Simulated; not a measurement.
# Ba3Mn2O8: the g tensor from first principles, part 2 of 2

What g values does Ba3Mn2O8 have, along which axes, and how far do they hang on the level of theory? Measured values stand at the end.

PBE+U Mn 4 eV.

So far. Step 2 (The main run): The direction energies per ion, fitted to a tensor and divided by S(S − 1/2), give D = +0.835 cm⁻¹ (+25 GHz).

## (3) The ladder

No level is known beforehand to be right for these quantities, so the functional, U, numerical settings, the datasets and the positions are varied. All functionals run on PAW datasets made for PBE.

Times are on 4 threads of Arm Neoverse V2, shared host.

| run | mesh | time | moment (μB) | g₁ | g₂ | g₃ | D (MHz) | A_iso ⁵⁵Mn (MHz) | A_iso ¹³⁷Ba (MHz) |
| --- | --- | --- | --- | --- | --- | --- | --- | --- | --- |
| PBE+U Mn 4 eV | 3×3×3 | 69 s | 2.00 | 1.9801 | 1.9801 | 1.9818 | 25020 | -110.9 | 32.5 |
| PBE | 3×3×3 | 66 s | 2.00 | 1.9751 | 1.9751 | 1.9757 | 26589 | -106.5 | 42.8 |
| LDA | 3×3×3 | 22 s | 2.00 | 1.9685 | 1.9686 | 1.9688 | 33623 | -108.1 | 48.1 |
| PBE+U Mn 2 eV | 3×3×3 | 67 s | 2.00 | 1.9774 | 1.9774 | 1.9785 | 23218 | -108.4 | 38.0 |
| PBE+U Mn 6 eV | 3×3×3 | 67 s | 2.00 | 1.9822 | 1.9822 | 1.9850 | 34040 | -114.2 | 24.8 |
| r2SCAN | 3×3×3 | 44 s | 2.00 | 1.9831 | 1.9831 | 1.9842 | 15202 | -82.7 | 34.7 |
| PBE+U Mn 4 eV, relaxed positions | 3×3×3 | 68 s | 2.00 | 1.9800 | 1.9800 | 1.9819 | 24675 | -111.0 | 30.8 |
| PBE+U Mn 4 eV, coarser mesh | 2×2×2 | 64 s | 2.00 | 1.9797 | 1.9797 | 1.9815 | 26899 | -108.7 | 28.2 |
| PBE+U Mn 4 eV, finer mesh | 5×5×5 | 97 s | 2.00 | 1.9800 | 1.9800 | 1.9818 | 24913 | -110.8 | 32.6 |
| PBE+U Mn 4 eV, 50 % more empty bands | 3×3×3 | 72 s | 2.00 | 1.9799 | 1.9799 | 1.9816 | 24922 | -110.9 | 32.5 |
| PBE+U Mn 4 eV, cutoff 750 eV | 3×3×3 | 84 s | 2.00 | 1.9800 | 1.9801 | 1.9818 | 25018 | -110.9 | 32.5 |
| PBE+U Mn 4 eV, cutoff 350 eV | 3×3×3 | 66 s | 2.00 | 1.9801 | 1.9801 | 1.9818 | 24871 | -110.7 | 32.4 |
| PBE+U Mn 4 eV, smearing 0.05 eV | 3×3×3 | 68 s | 2.00 | 1.9801 | 1.9801 | 1.9818 | 25020 | -110.9 | 32.5 |
| PBEsol+U Mn 4 eV | 3×3×3 | 68 s | 2.00 | 1.9781 | 1.9781 | 1.9798 | 26513 | -119.0 | 34.8 |
| PBE+U Mn 4 eV, JTH datasets | 3×3×3 | 66 s | 2.00 | 1.9783 | 1.9783 | 1.9792 | 25332 | -107.9 | 33.5 |
| HSE06 | 2×2×2 | 48 s | 2.00 | - | - | - | - | -128.1 | 27.8 |

## (4) What goes wrong with a bad setting

One setting is now spoilt on purpose, to see whether the program objects and how far the results move.

File input.yaml:

```yaml
crystal:
  lattice:
    - [2.855364, 1.648545174, 7.1479433333]
    - [-2.855364, 1.648545174, 7.1479433333]
    - [0.0, -3.2970903481, 7.1479433333]
  atoms:
    - { symbol: Ba, position: [0.79308, 0.79308, 0.79308] }
    - { symbol: Ba, position: [0.20692, 0.20692, 0.20692] }
    - { symbol: Ba, position: [0.0, 0.0, 0.0] }
    - { symbol: Mn, position: [0.59292, 0.59292, 0.59292] }
    - { symbol: Mn, position: [0.40708, 0.40708, 0.40708] }
    - { symbol: O, position: [0.67086, 0.67086, 0.67086] }
    - { symbol: O, position: [0.32914, 0.32914, 0.32914] }
    - { symbol: O, position: [0.27287, 0.75812, 0.27287] }
    - { symbol: O, position: [0.27287, 0.27287, 0.75812] }
    - { symbol: O, position: [0.75812, 0.27287, 0.27287] }
    - { symbol: O, position: [0.72713, 0.24188, 0.72713] }
    - { symbol: O, position: [0.24188, 0.72713, 0.72713] }
    - { symbol: O, position: [0.72713, 0.72713, 0.24188] }
kpoints:
  mp_grid: { grid: [3, 3, 3] }
scf:
  lower_state_search: "off"
  occupations: { method: fermi_dirac, width: 0.01 }
hamiltonian:
  xc: pbe
  hubbard: [{ species: Mn, l: d, u_eff: 4 }]
output:
  efg:
    contact_densities: true
    quadrupole_moments_barn: { Ba: 0.236, Mn: 0.33, O: -0.02558 }
  forces: true
  eigenstates:
    nscf_kmesh: { grid: [3, 3, 3] }
    top_band: c94
    magnetocrystalline_anisotropy:
      directions: [[1, 0, 0], [0, 1, 0], [0, 0, 1], [1, 1, 0], [1, 0, 1], [0, 1, 1]]
```

Command:

```sh
dft run input.yaml --threads 4 --pin off --max-ram 8192MiB --backend cpu --events-out ev --progress --plain --runs-dir out
```

Numbers of over 12 decimals in the logs are rounded to 6 here.

The program printed:

```text
Error: output.eigenstates.magnetocrystalline_anisotropy without magnetization.spin_polarized: true — the anisotropy couples the two spin channels of a collinear magnet, and this run has not two; drop magnetocrystalline_anisotropy, or run it on two channels (magnetization.spin_polarized: true, without noncollinear)
```

Run time: 0.02 s. Hardware: 4 threads of Arm Neoverse V2, shared host; peak memory 0.032 GiB.

The program refused the input. The fault: without spin polarisation there is no moment, so no g shift or coupling. The fix: switch spin polarisation on, with start moments on the magnetic atoms.

## (5) Against experiment

| quantity | measured | calculated | run | agreement |
| --- | --- | --- | --- | --- |
| mean of the principal g values | 1.98 [1] | 1.981 (1.981 relaxed) | PBE+U Mn 4 eV | 97 % of the shift from 2.0023 |

[1] X-band ESR; “Singlet Ground State and Magnetization Plateaus in Ba3Mn2O8” (2001; arxiv:cond-mat/0102026). In a concentrated magnet the measured line also shifts with demagnetisation and short-range order, most at low temperature and high field.

## (6) What came out

* spin: S = 1 on Mn (as for Mn⁵⁺ d²), 4 O at 1.67 to 1.71 Å
* g: ⊥ 1.9801, ∥ 1.9818
* D: +0.835 cm⁻¹ (+25 GHz)
* A_iso on Mn, atom 4: -110.9 MHz (⁵⁵Mn)
* A_iso on Ba, atom 3: 32.5 MHz (¹³⁷Ba), unsettled: 24.8 to 48.1 over the runs
* A_iso on Ba, atom 1: 13.1 MHz (¹³⁷Ba), unsettled: 4.0 to 25.9 over the runs
* A_iso on O, atom 8: -1.5 MHz (¹⁷O), unsettled: -5.7 to 0.0 over the runs

What this shows: As a paramagnet of local spins, Ba3Mn2O8 has S = 1 on each ion and g = ⊥ 1.9801, ∥ 1.9818, with D = +0.835 cm⁻¹ (+25 GHz) (PBE+U Mn 4 eV); the run puts the contact coupling on Mn at -111 MHz. Against experiment the mean of the principal g values is off by +0.001. The shift is negative: in a shell less than half full the orbital moment opposes the spin. D > 0: the spin prefers the plane across the main axis. The mean g shift is -0.027 at U = 0 eV, -0.025 at U = 2 eV, -0.022 at U = 4 eV and -0.019 at U = 6 eV. The changes tried in mesh, the number of bands, cutoff and smearing move g by 0.0004 at most. Over the levels the principal g values move by up to 0.0162. Other datasets (JTH, at their own cutoff of 1380 eV) move it by 0.0026. The hybrid run has a coarser mesh, so its couplings may mix the effects of exchange and sampling. Over the levels whose D holds up it spans +0.507 cm⁻¹ (+15.2 GHz) to +1.14 cm⁻¹ (+34 GHz). Relaxing the positions moves the mean g by +0.0000 and D from 25020 to 24675 MHz. Orbital moments are counted in the atomic spheres alone. The contact coupling of a d ion comes from core polarisation, which the runs underestimate, at times by more than half, by the functional and perhaps by the program's treatment of the core; the orbital part of the hyperfine coupling isn't included. Contact couplings are scalar-relativistic, without spin-orbit terms, which matters on the heavy nuclei. The parallel pattern is a device, not a claim about the crystal's order. In it the couplings also hold the fields sent by neighbouring ions, which cancel in part in other patterns, so they aren't those of a dilute ion. In a concentrated magnet the direction energies also hold anisotropic exchange, and the dipolar anisotropy, which can be as large as this, is left out, so the crystal's easy axis can differ.

Not shown: 1 run that ended in an error.

[Logs are printed without paths, hosts, clocks, repeated set-up lines and the standing remarks that a program may print on its own settings, such as how far it seeks lower states.]

[Hosts, paths, dates, database ids (printed as entryN), source tags and the programs' standing remarks are cut or masked in the printed files.]

[A later check with an all-electron program, on Mn²⁺ in one crystal, gave about the same coupling, so for Mn the shortfall against experiment is probably not the program's treatment of the core; other ions were not checked so.]
